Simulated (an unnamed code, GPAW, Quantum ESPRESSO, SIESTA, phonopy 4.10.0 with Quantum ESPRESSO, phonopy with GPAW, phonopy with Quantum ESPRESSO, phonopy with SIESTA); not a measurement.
# RbBr (Fm-3m): frozen phonons in the unit cell

Aim: the zone-centre modes of RbBr (Fm-3m) from the forces on displaced atoms, in more than one program.

Method: DFT LDA, scalar-relativistic, plane waves, JTH PAW pseudopotentials (first level), in Quantum ESPRESSO 7.5.

The database entry behind the starting cell differs from later determinations by our own check (about 0.5 % short), so it need not match the best structure at ambient conditions.

## (1) The structure

It takes space group Fm-3m (No. 225, cubic). The conventional cell has a = 6.854 Å, b = 6.854 Å, c = 6.854 Å, α = 90.00°, β = 90.00°, γ = 90.00°. Nearest to Rb lie 6 Br at 3.43 Å. Br has 6 Rb at 3.43 Å nearest. Farther neighbours and most contacts between anions are not listed.

## (2) A probe with smearing

A cheap run with smearing and empty bands tells whether the crystal has a gap, which sets the smearing width and the k meshes later on.

This step: DFT LDA, scalar-relativistic, plane waves, PAW; PAW set soft_1 (unnamed code).

Contents of input.yaml:

```yaml
crystal:
  lattice:
    - [0.0, 3.427, 3.427]
    - [3.427, 0.0, 3.427]
    - [3.427, 3.427, 0.0]
  atoms:
    - { symbol: Rb, position: [0.0, 0.0, 0.0] }
    - { symbol: Br, position: [0.5, 0.5, 0.5] }
kpoints:
  mp_grid: { grid: [4, 4, 4] }
hamiltonian:
  xc: lda
  pseudopotentials: { kind: paw, paw: { folder: soft_1 }, xc_functional: pbe }
scf:
  occupations: { method: gaussian, width: 0.1 }
output:
  forces: true
  stress: true
  eigenvalues: true
```

Launch:

```bash
dft run input.yaml --threads 4 --pin off --max-ram 9216MiB --backend cpu --events-out ev --progress --plain --runs-dir out
```

Numbers of over 12 decimals in the logs are rounded to 6 here.

The log of the run:

```text
Engine: dft, x86_64-unknown-linux-gnu
Pseudopotentials: kind: paw
Pseudopotential: Rb, paw, valence charge 9, recommended cutoff 420 eV (normal), soft_1/Rb.paw
Pseudopotential: Br, paw, valence charge 7, recommended cutoff 420 eV (normal), soft_1/Br.paw
Functional definition: SPW92
  exchange = slater_x
  correlation = pw_c
Crystal: 2 atoms, lattice volume = 80.496 Å³
Basis set: ecut = 420 eV, 1591 PW (Γ)
Bands: 12, of which v1, the nominal top of the filled ones, is band 8 counted from 1 (7 counted from 0)
Symmetry: 48 space group operations
Space group: Fm-3m (ITA 225), of the structure as read, at distance tolerance 4.3e-5 Å
k-points: 8 of 64
Non-local potential: Rb, projectors of the file, l = 0: 3, l = 1: 2, l = 2: 2
Non-local potential: Br, projectors of the file, l = 0: 2, l = 1: 2, l = 2: 2
PAW form: soft (Blöchl's): semilocal exchange-correlation on the pseudo side does not see the compensation charge
[...]
E_ewald      = -770.339449
  E_core_change = 0.477770  (= ΣΔE_core)
  E_smearing   = -0.000000  (= −TS)
  E_closure    = -0.000000  (closes the sum)
  Σ components = -5868.125190   (vs F -5868.125190, Δ=0.00e0)
--- Forces (eV/Å), atoms counted from 1 ---
  atom   1  Rb     0.00000000    -0.00000000     0.00000000
  atom   2  Br     0.00000000     0.00000000     0.00000000
  max |Σ_I F_I| component: 6.70e-30 eV/Å
--- Stress (GPa, compression-positive) ---
       -1.224897       0.000000      -0.000000
        0.000000      -1.224897      -0.000000
        0.000000      -0.000000      -1.224897
  P = ⅓ Tr σ = -1.2249 GPa (-12.249 kbar)
--- Band table (eV; the first three rows and the last of 8) ---
  k-point 0: bands = [... 4 lower, -7.4680, 0.9543, 0.9543, 0.9543, 4.9035, 7.9950, 7.9950, 7.9950]
  k-point 1: bands = [... 4 lower, -7.4482, 0.3472, 0.7599, 0.7599, 6.2120, 7.8185, 8.7228, 8.7228]
  k-point 2: bands = [... 4 lower, -7.4287, -0.1016, 0.5823, 0.5823, 7.4160, 8.3626, 10.2270, 10.2270]
  k-point 7: bands = [... 4 lower, -7.4522, 0.4332, 0.5863, 0.5863, 7.7409, 7.7409, 8.9183, 9.3150]
[key lines of the parts left out:]
SCF converged after 7 iterations
Free energy (F): -5868.125190 eV
Fermi energy:    2.930300 eV
```

Elapsed: 2.7 s, on 4 threads of Intel Xeon at 2.50GHz (Skylake/Cascade Lake), shared host; peak memory 0.31 GiB.

Numbers from this step:

```yaml
pressure: -1.225 GPa
gap_on_the_k_mesh: 3.949 eV
volume_per_atom: 40.25 Å³
```

A gap of 3.9 eV opens on this mesh, so the crystal is taken as an insulator; the start stands at -1.2 GPa.

## (3) The level's own cell, Quantum ESPRESSO LDA

A level has its own equilibrium cell, which is sought here; levels that aren't relaxed below take the first one's cell. Plane waves with JTH PAW potentials: the basis doesn't move with the atoms and converges with the cutoff.

This step: DFT LDA, scalar-relativistic, plane waves, JTH PAW pseudopotentials (Quantum ESPRESSO 7.5).

Contents of relax.py:

```python
import os
import numpy as np
from ase.io import read, write
from ase.calculators.espresso import Espresso, EspressoProfile
from ase.constraints import FixSymmetry
from ase.optimize import BFGS
from ase.filters import FrechetCellFilter

def calculator(label):
    return Espresso(profile=EspressoProfile(command='mpirun -n 4 pw.x -nk 4', pseudo_dir=os.path.abspath('pseudo')), directory=label,
                    pseudopotentials={'Rb': 'Rb.upf', 'Br': 'Br.upf'}, kpts=(6, 6, 6),
                    input_data=dict(ecutwfc=54.0, ecutrho=270.0, occupations='smearing', smearing='gaussian', degauss=0.002, conv_thr=1e-10,
                                    mixing_beta=0.7, electron_maxstep=200, tprnfor=True, tstress=True))

atoms = read('POSCAR')
atoms.set_constraint(FixSymmetry(atoms, symprec=1e-3))
atoms.calc = calculator('relax')
opt = BFGS(FrechetCellFilter(atoms), trajectory='relax.traj')
if not opt.run(fmax=0.002, steps=80):
    raise RuntimeError('relaxation not converged')
print('cell', atoms.cell.cellpar().round(4), 'volume per atom', round(atoms.get_volume() / len(atoms), 4))
```

Contents of POSCAR:

```
Rb Br
 1.0000000000000000
     0.0000000000000000    3.4270000000000000    3.4270000000000000
     3.4270000000000000    0.0000000000000000    3.4270000000000000
     3.4270000000000000    3.4270000000000000    0.0000000000000000
 Rb  Br 
   1   1
Direct
  0.0000000000000000  0.0000000000000000 -0.0000000000000000
  0.5000000000000000  0.5000000000000000  0.5000000000000000
```

Launch:

```bash
python relax.py
```

The log of the run:

```text
[clock times left out]
Step          Energy          fmax
BFGS:    0    -5859.157628        0.281219
BFGS:    1    -5859.160892        0.260906
BFGS:    2    -5859.178988        0.039095
BFGS:    3    -5859.179344        0.004361
BFGS:    4    -5859.179349        0.000069
cell [ 4.7279  4.7279  4.7279 60.     60.     60.    ] volume per atom 37.3638
```

Step by step:

```csv
step,energy less that of the first step (eV),volume (Å³)
1,0.0000,80.50
2,-0.0033,80.01
3,-0.0214,74.05
4,-0.0217,74.80
5,-0.0217,74.73
```

```csv
"conventional cell, symmetrised",before,after,change
a (Å),6.854,6.686,-2.4 %
b (Å),6.854,6.686,-2.4 %
c (Å),6.854,6.686,-2.4 %
volume (Å³/atom),40.25,37.36,-7.2 %
```

Final coordinates:

```
CELL_PARAMETERS angstrom
0.00000 3.34311 3.34311
3.34311 0.00000 3.34311
3.34311 3.34311 0.00000
ATOMIC_POSITIONS crystal
Rb 0.00000 0.00000 0.00000
Br 0.50000 0.50000 0.50000
```

Worked out from the results:

```yaml
volume_per_atom: 37.36 Å³
```

The cutoff is raised for this step, since the stress converges more slowly than the forces and a low one would shrink the cell.

## (4) Forces on displaced atoms, Quantum ESPRESSO LDA (own cell)

At the zone centre all cells move alike, so single atoms of the unit cell are moved, by 0.02 Å along the few directions that symmetry leaves unlike.

Contents of forces.py:

```python
import os
import numpy as np
from ase.io import read, write
from ase.calculators.espresso import Espresso, EspressoProfile
from glob import glob

def calculator(label):
    return Espresso(profile=EspressoProfile(command='mpirun -n 4 pw.x -nk 4', pseudo_dir=os.path.abspath('pseudo')), directory=label,
                    pseudopotentials={'Rb': 'Rb.upf', 'Br': 'Br.upf'}, kpts=(6, 6, 6),
                    input_data=dict(ecutwfc=40.0, ecutrho=200.0, occupations='smearing', smearing='gaussian', degauss=0.002, conv_thr=1e-10,
                                    mixing_beta=0.7, electron_maxstep=200, tprnfor=True, tstress=False))

forces = []
for name in sorted(glob('POSCAR-*')):
    atoms = read(name, format='vasp')
    atoms.calc = calculator(name.replace('POSCAR', 'disp'))
    forces.append(atoms.get_forces())
    print(name, 'energy', round(atoms.get_potential_energy(), 6), 'eV  largest force', round(float(abs(forces[-1]).max()), 5), 'eV/A', flush=True)
np.save('forces.npy', np.array(forces))
```

Contents of POSCAR:

```
Rb Br
 1.0000000000000000
     0.0000000000000000    3.3431065999999992    3.3431066000000009
     3.3431066000000009    0.0000000000000000    3.3431066000000009
     3.3431066000000009    3.3431065999999992    0.0000000000000000
 Rb  Br 
   1   1
Direct
  0.0000000000000000  0.0000000000000000  0.0000000000000000
  0.5000000000000000  0.4999999999999999  0.5000000000000000
```

Contents of displace.py:

```python
import phonopy
from phonopy.interface.calculator import read_crystal_structure, write_supercells_with_displacements

cell, info = read_crystal_structure('POSCAR', interface_mode='vasp')
ph = phonopy.Phonopy(cell, supercell_matrix=[1, 1, 1], primitive_matrix='P')
ph.generate_displacements(distance=0.02)
write_supercells_with_displacements('vasp', ph.supercell, ph.supercells_with_displacements)
ph.save('phonopy_disp.yaml')
print(len(ph.supercells_with_displacements), 'displaced supercells of', len(ph.supercell), 'atoms')
```

Launch:

```bash
python displace.py
python forces.py
```

The log of the run:

```text
POSCAR-001 energy -5859.177726 eV  largest force 0.02121 eV/A
POSCAR-002 energy -5859.177726 eV  largest force 0.02121 eV/A
```

Hardware: 4 MPI ranks.

The largest force component is 0.021 eV/Å. The forces are taken at 40 Ry, well under the cutoff of the relaxation, so they carry a larger basis error.

## (5) Force constants by phonopy, Quantum ESPRESSO LDA (own cell)

Forces over shifts give the constants, symmetry fills in the rest, and the drift of the forces is removed so that the acoustic modes vanish at Γ.

Contents of phonons.py:

```python
import numpy as np
import phonopy

ph = phonopy.load('phonopy_disp.yaml', produce_fc=False, is_nac=False)
f = np.load('forces.npy')
ph.forces = f - f.mean(axis=1, keepdims=True)
ph.produce_force_constants()
ph.symmetrize_force_constants()
ph.run_qpoints([[0, 0, 0]])
print('THz', np.round(ph.qpoints.frequencies[0], 3))
ph.set_irreps([0, 0, 0], degeneracy_tolerance=0.05)
ph.show_irreps()
```

Launch:

```bash
python phonons.py
```

The log of the run:

```text
THz [-0.     0.     0.     2.979  2.979  2.979]

-------------------------------
  Irreducible representations
-------------------------------
q-point: [0. 0. 0.]
Point group: m-3m
Point group at q-point: m-3m

Original rotation matrices:

     1         2         3         4         5         6
 --------  --------  --------  --------  --------  --------
  1  0  0  -1  0  0   1  1  1  -1 -1 -1   0  1  0   0 -1  0
  0  1  0   0 -1  0   0  0 -1   0  0  1   1  0  0  -1  0  0
  0  0  1   0  0 -1  -1  0  0   1  0  0  -1 -1 -1   1  1  1

     7         8         9        10        11        12
 --------  --------  --------  --------  --------  --------
  0  0 -1   0  0  1  -1 -1 -1   1  1  1   0 -1  0   0  1  0
  1  1  1  -1 -1 -1   0  0  1   0  0 -1  -1  0  0   1  0  0
  0 -1  0   0  1  0   0  1  0   0 -1  0   0  0 -1   0  0  1

    13        14        15        16        17        18
 --------  --------  --------  --------  --------  --------
  0  0  1   0  0 -1  -1  0  0   1  0  0   0  0  1   0  0 -1
 -1 -1 -1   1  1  1   0 -1  0   0  1  0   1  0  0  -1  0  0
  1  0  0  -1  0  0   1  1  1  -1 -1 -1   0  1  0   0 -1  0

    19        20        21        22        23        24
 --------  --------  --------  --------  --------  --------
 -1  0  0   1  0  0  -1 -1 -1   1  1  1   0 -1  0   0  1  0
  1  1  1  -1 -1 -1   0  1  0   0 -1  0   0  0 -1   0  0  1
  0  0 -1   0  0  1   1  0  0  -1  0  0   1  1  1  -1 -1 -1

    25        26        27        28        29        30
 --------  --------  --------  --------  --------  --------
  0  1  0   0 -1  0   0  0 -1   0  0  1   1  0  0  -1  0  0
 -1 -1 -1   1  1  1   0 -1  0   0  1  0   0  0  1   0  0 -1
  0  0  1   0  0 -1  -1  0  0   1  0  0  -1 -1 -1   1  1  1

    31        32        33        34        35        36
 --------  --------  --------  --------  --------  --------
  1  1  1  -1 -1 -1   0  1  0   0 -1  0   0  0 -1   0  0  1
[...]
37        38        39        40        41        42
 --------  --------  --------  --------  --------  --------
[...]
43        44        45        46        47        48
 --------  --------  --------  --------  --------  --------
[...]
Transformation matrix:

 0.000  0.500  0.500
 0.500  0.000  0.500
 0.500  0.500  0.000

Rotation matrices after transformation matrix:

     E         i        C4        S4       C4^2       sgh
 --------  --------  --------  --------  --------  --------
[...]
C4        S4       C4^2       sgh       C2        sgd
 --------  --------  --------  --------  --------  --------
[...]
C4^2       sgh       C2        sgd       C3        S6
 --------  --------  --------  --------  --------  --------
[...]
C2        sgd       C3        S6        C4        S4
 --------  --------  --------  --------  --------  --------
[...]
C3        S6        C2        sgd       C3        S6
 --------  --------  --------  --------  --------  --------
[...]
C4        S4        C3        S6        C4        S4
 --------  --------  --------  --------  --------  --------
[...]
0  1  0   0 -1  0   0  0  1   0  0 -1   0  0  1   0  0 -1
  1  0  0  -1  0  0   1  0  0  -1  0  0   0 -1  0   0  1  0

    C3        S6        C2        sgd       C3        S6
 --------  --------  --------  --------  --------  --------
  0 -1  0   0  1  0  -1  0  0   1  0  0   0 -1  0   0  1  0
  0  0  1   0  0 -1   0  0  1   0  0 -1   0  0 -1   0  0  1
 -1  0  0   1  0  0   0  1  0   0 -1  0   1  0  0  -1  0  0

    C2        sgd       C3        S6        C4        S4
 --------  --------  --------  --------  --------  --------
 -1  0  0   1  0  0   0  1  0   0 -1  0   1  0  0  -1  0  0
  0  0 -1   0  0  1   0  0 -1   0  0  1   0  0 -1   0  0  1
  0 -1  0   0  1  0  -1  0  0   1  0  0   0  1  0   0 -1  0

Character table:

  1 (  -0.000): T1u
    ( 3,   0.0) ( 3, 180.0) ( 1,   0.0) ( 1, 180.0) ( 1, 180.0) ( 1,   0.0)
    ( 1,   0.0) ( 1, 180.0) ( 1, 180.0) ( 1,   0.0) ( 1, 180.0) ( 1,   0.0)
    ( 1, 180.0) ( 1,   0.0) ( 1, 180.0) ( 1,   0.0) ( 0,   0.0) ( 0,   0.0)
    ( 1, 180.0) ( 1,   0.0) ( 0,   0.0) ( 0,   0.0) ( 1,   0.0) ( 1, 180.0)
    ( 0,   0.0) ( 0,   0.0) ( 1, 180.0) ( 1,   0.0) ( 0,   0.0) ( 0,   0.0)
    ( 1,   0.0) ( 1, 180.0) ( 0,   0.0) ( 0,   0.0) ( 1,   0.0) ( 1, 180.0)
    ( 0,   0.0) ( 0,   0.0) ( 1, 180.0) ( 1,   0.0) ( 0,   0.0) ( 0,   0.0)
    ( 1, 180.0) ( 1,   0.0) ( 0,   0.0) ( 0,   0.0) ( 1,   0.0) ( 1, 180.0)

  4 (   2.979): T1u
    ( 3,   0.0) ( 3, 180.0) ( 1,   0.0) ( 1, 180.0) ( 1, 180.0) ( 1,   0.0)
    ( 1,   0.0) ( 1, 180.0) ( 1, 180.0) ( 1,   0.0) ( 1, 180.0) ( 1,   0.0)
    ( 1, 180.0) ( 1,   0.0) ( 1, 180.0) ( 1,   0.0) ( 0,   0.0) ( 0,   0.0)
    ( 1, 180.0) ( 1,   0.0) ( 0,   0.0) ( 0,   0.0) ( 1,   0.0) ( 1, 180.0)
    ( 0,   0.0) ( 0,   0.0) ( 1, 180.0) ( 1,   0.0) ( 0,   0.0) ( 0,   0.0)
    ( 1,   0.0) ( 1, 180.0) ( 0,   0.0) ( 0,   0.0) ( 1,   0.0) ( 1, 180.0)
    ( 0,   0.0) ( 0,   0.0) ( 1, 180.0) ( 1,   0.0) ( 0,   0.0) ( 0,   0.0)
    ( 1, 180.0) ( 1,   0.0) ( 0,   0.0) ( 0,   0.0) ( 1,   0.0) ( 1, 180.0)
```

Numbers from this step:

```
highest optical zone-centre mode (no LO-TO term) : 99.38 cm⁻¹
lowest optical zone-centre mode                  : 99.38 cm⁻¹
```

No LO-TO term; unit eigenvectors of the mass-weighted matrix. Modes at Γ, with each element's share of the kinetic energy:

```csv
mode,frequency (cm⁻¹),symmetry,Rb %,Br %
1,0.0,T1u,52,48
2,0.0,T1u,52,48
3,0.0,T1u,52,48
4,99.4,T1u,48,52
5,99.4,T1u,48,52
6,99.4,T1u,48,52
```

Displacements in mode 6 (99.4 cm⁻¹), the largest set to 1:
```
Rb1  0.00  0.00 -0.93
Br2  0.00  0.00  1.00
```

The lowest optical mode at Γ lies at 99 cm⁻¹.

## (6) Relaxing the cell, GPAW LDA

A level has its own equilibrium cell, which is sought here; levels that aren't relaxed below take the first one's cell. Plane waves don't move with the atoms and converge with the cutoff; the PAW setups add fixed atomic parts.

This step: DFT LDA, scalar-relativistic, plane waves, GPAW PAW setups (GPAW 26.7.0).

Contents of relax.py:

```python
import os
import numpy as np
from ase.io import read, write
from gpaw import GPAW, PW, FermiDirac
from ase.constraints import FixSymmetry
from ase.optimize import BFGS
from ase.filters import FrechetCellFilter

def calculator(label):
    return GPAW(mode=PW(650), xc='LDA', kpts={'size': (6, 6, 6), 'gamma': True}, occupations=FermiDirac(0.01),
                convergence={'forces': 1e-4, 'density': 1e-7}, maxiter=200, txt=label + '.txt')

atoms = read('POSCAR')
atoms.set_constraint(FixSymmetry(atoms, symprec=1e-3))
atoms.calc = calculator('relax')
opt = BFGS(FrechetCellFilter(atoms), trajectory='relax.traj')
if not opt.run(fmax=0.002, steps=80):
    raise RuntimeError('relaxation not converged')
print('cell', atoms.cell.cellpar().round(4), 'volume per atom', round(atoms.get_volume() / len(atoms), 4))
```

POSCAR is that of step 4.

Launch:

```bash
mpirun -n 4 gpaw python relax.py
```

The log of the run:

```text
[clock times left out]
Step          Energy          fmax
BFGS:    0       -6.699281        0.028819
BFGS:    1       -6.699315        0.026227
BFGS:    2       -6.699399        0.000307
cell [ 4.7171  4.7171  4.7171 60.     60.     60.    ] volume per atom 37.1081
cell [ 4.7171  4.7171  4.7171 60.     60.     60.    ] volume per atom 37.1081
cell [ 4.7171  4.7171  4.7171 60.     60.     60.    ] volume per atom 37.1081
cell [ 4.7171  4.7171  4.7171 60.     60.     60.    ] volume per atom 37.1081
```

The steps of the relaxation:

```csv
step,energy less that of the first step (eV),volume (Å³)
1,0.0000,74.73
2,0.0000,74.68
3,-0.0001,74.22
```

```csv
"conventional cell, symmetrised",before,after,change
a (Å),6.686,6.671,-0.2 %
b (Å),6.686,6.671,-0.2 %
c (Å),6.686,6.671,-0.2 %
volume (Å³/atom),37.36,37.11,-0.7 %
```

Final coordinates:

```cif
data_structure
_symmetry_space_group_name_H-M 'P 1'
_symmetry_Int_Tables_number 1
_cell_length_a 4.7171
_cell_length_b 4.7171
_cell_length_c 4.7171
_cell_angle_alpha 60.000
_cell_angle_beta 60.000
_cell_angle_gamma 60.000
_cell_volume 74.22
loop_
_atom_site_label
_atom_site_type_symbol
_atom_site_fract_x
_atom_site_fract_y
_atom_site_fract_z
_atom_site_occupancy
Rb1 Rb 0.00000 0.00000 0.00000 1
Br2 Br 0.50000 0.50000 0.50000 1
```

Worked out from the results:

* volume per atom: 37.11 Å³

Its volume is 0.7 % below that of the first level. The cutoff is raised for this step, since the stress converges more slowly than the forces and a low one would shrink the cell.

## (7) Forces on displaced atoms, GPAW LDA (own cell)

Contents of forces.py:

```python
import os
import numpy as np
from ase.io import read, write
from gpaw import GPAW, PW, FermiDirac
from glob import glob
from ase.parallel import parprint, world

def calculator(label):
    return GPAW(mode=PW(600), xc='LDA', kpts={'size': (6, 6, 6), 'gamma': True}, occupations=FermiDirac(0.01),
                convergence={'forces': 1e-4, 'density': 1e-7}, maxiter=200, txt=label + '.txt')

forces = []
for name in sorted(glob('POSCAR-*')):
    atoms = read(name, format='vasp')
    atoms.calc = calculator(name.replace('POSCAR', 'disp'))
    forces.append(atoms.get_forces())
    parprint(name, 'energy', round(atoms.get_potential_energy(), 6), 'eV  largest force', round(float(abs(forces[-1]).max()), 5), 'eV/A', flush=True)
if world.rank == 0:
    np.save('forces.npy', np.array(forces))
```

Contents of POSCAR:

```
Rb Br
 1.0000000000000000
     0.0000000000000000    3.3354630000000034    3.3354630000000003
     3.3354629999999994    0.0000000000000000    3.3354629999999998
     3.3354629999999994    3.3354630000000030    0.0000000000000000
 Rb  Br 
   1   1
Direct
  0.0000000000000000  0.0000000000000000  0.0000000000000000
  0.5000000000000001  0.4999999999999999  0.5000000000000000
```

displace.py is that of step 4.

Launch:

```bash
python displace.py
mpirun -n 4 gpaw python forces.py
```

The log of the run:

```text
POSCAR-001 energy -6.697561 eV  largest force 0.02139 eV/A
POSCAR-002 energy -6.697561 eV  largest force 0.02139 eV/A
```

Hardware: 4 MPI ranks.

Numbers from this step:

| Property | Result |
| --- | --- |
| net force left over, by displaced cell | 0, 0 eV/Å |

The largest force component is 0.021 eV/Å.

[end of part 1 of 2]

[Host names and launcher messages were left out of these logs when they were recorded.]

[Logs are printed without paths, hosts, clocks, repeated set-up lines and the standing remarks that a program may print on its own settings, such as how far it seeks lower states.]

[Hosts, paths, dates, database ids (printed as entryN), source tags and the programs' standing remarks are cut or masked in the printed files.]
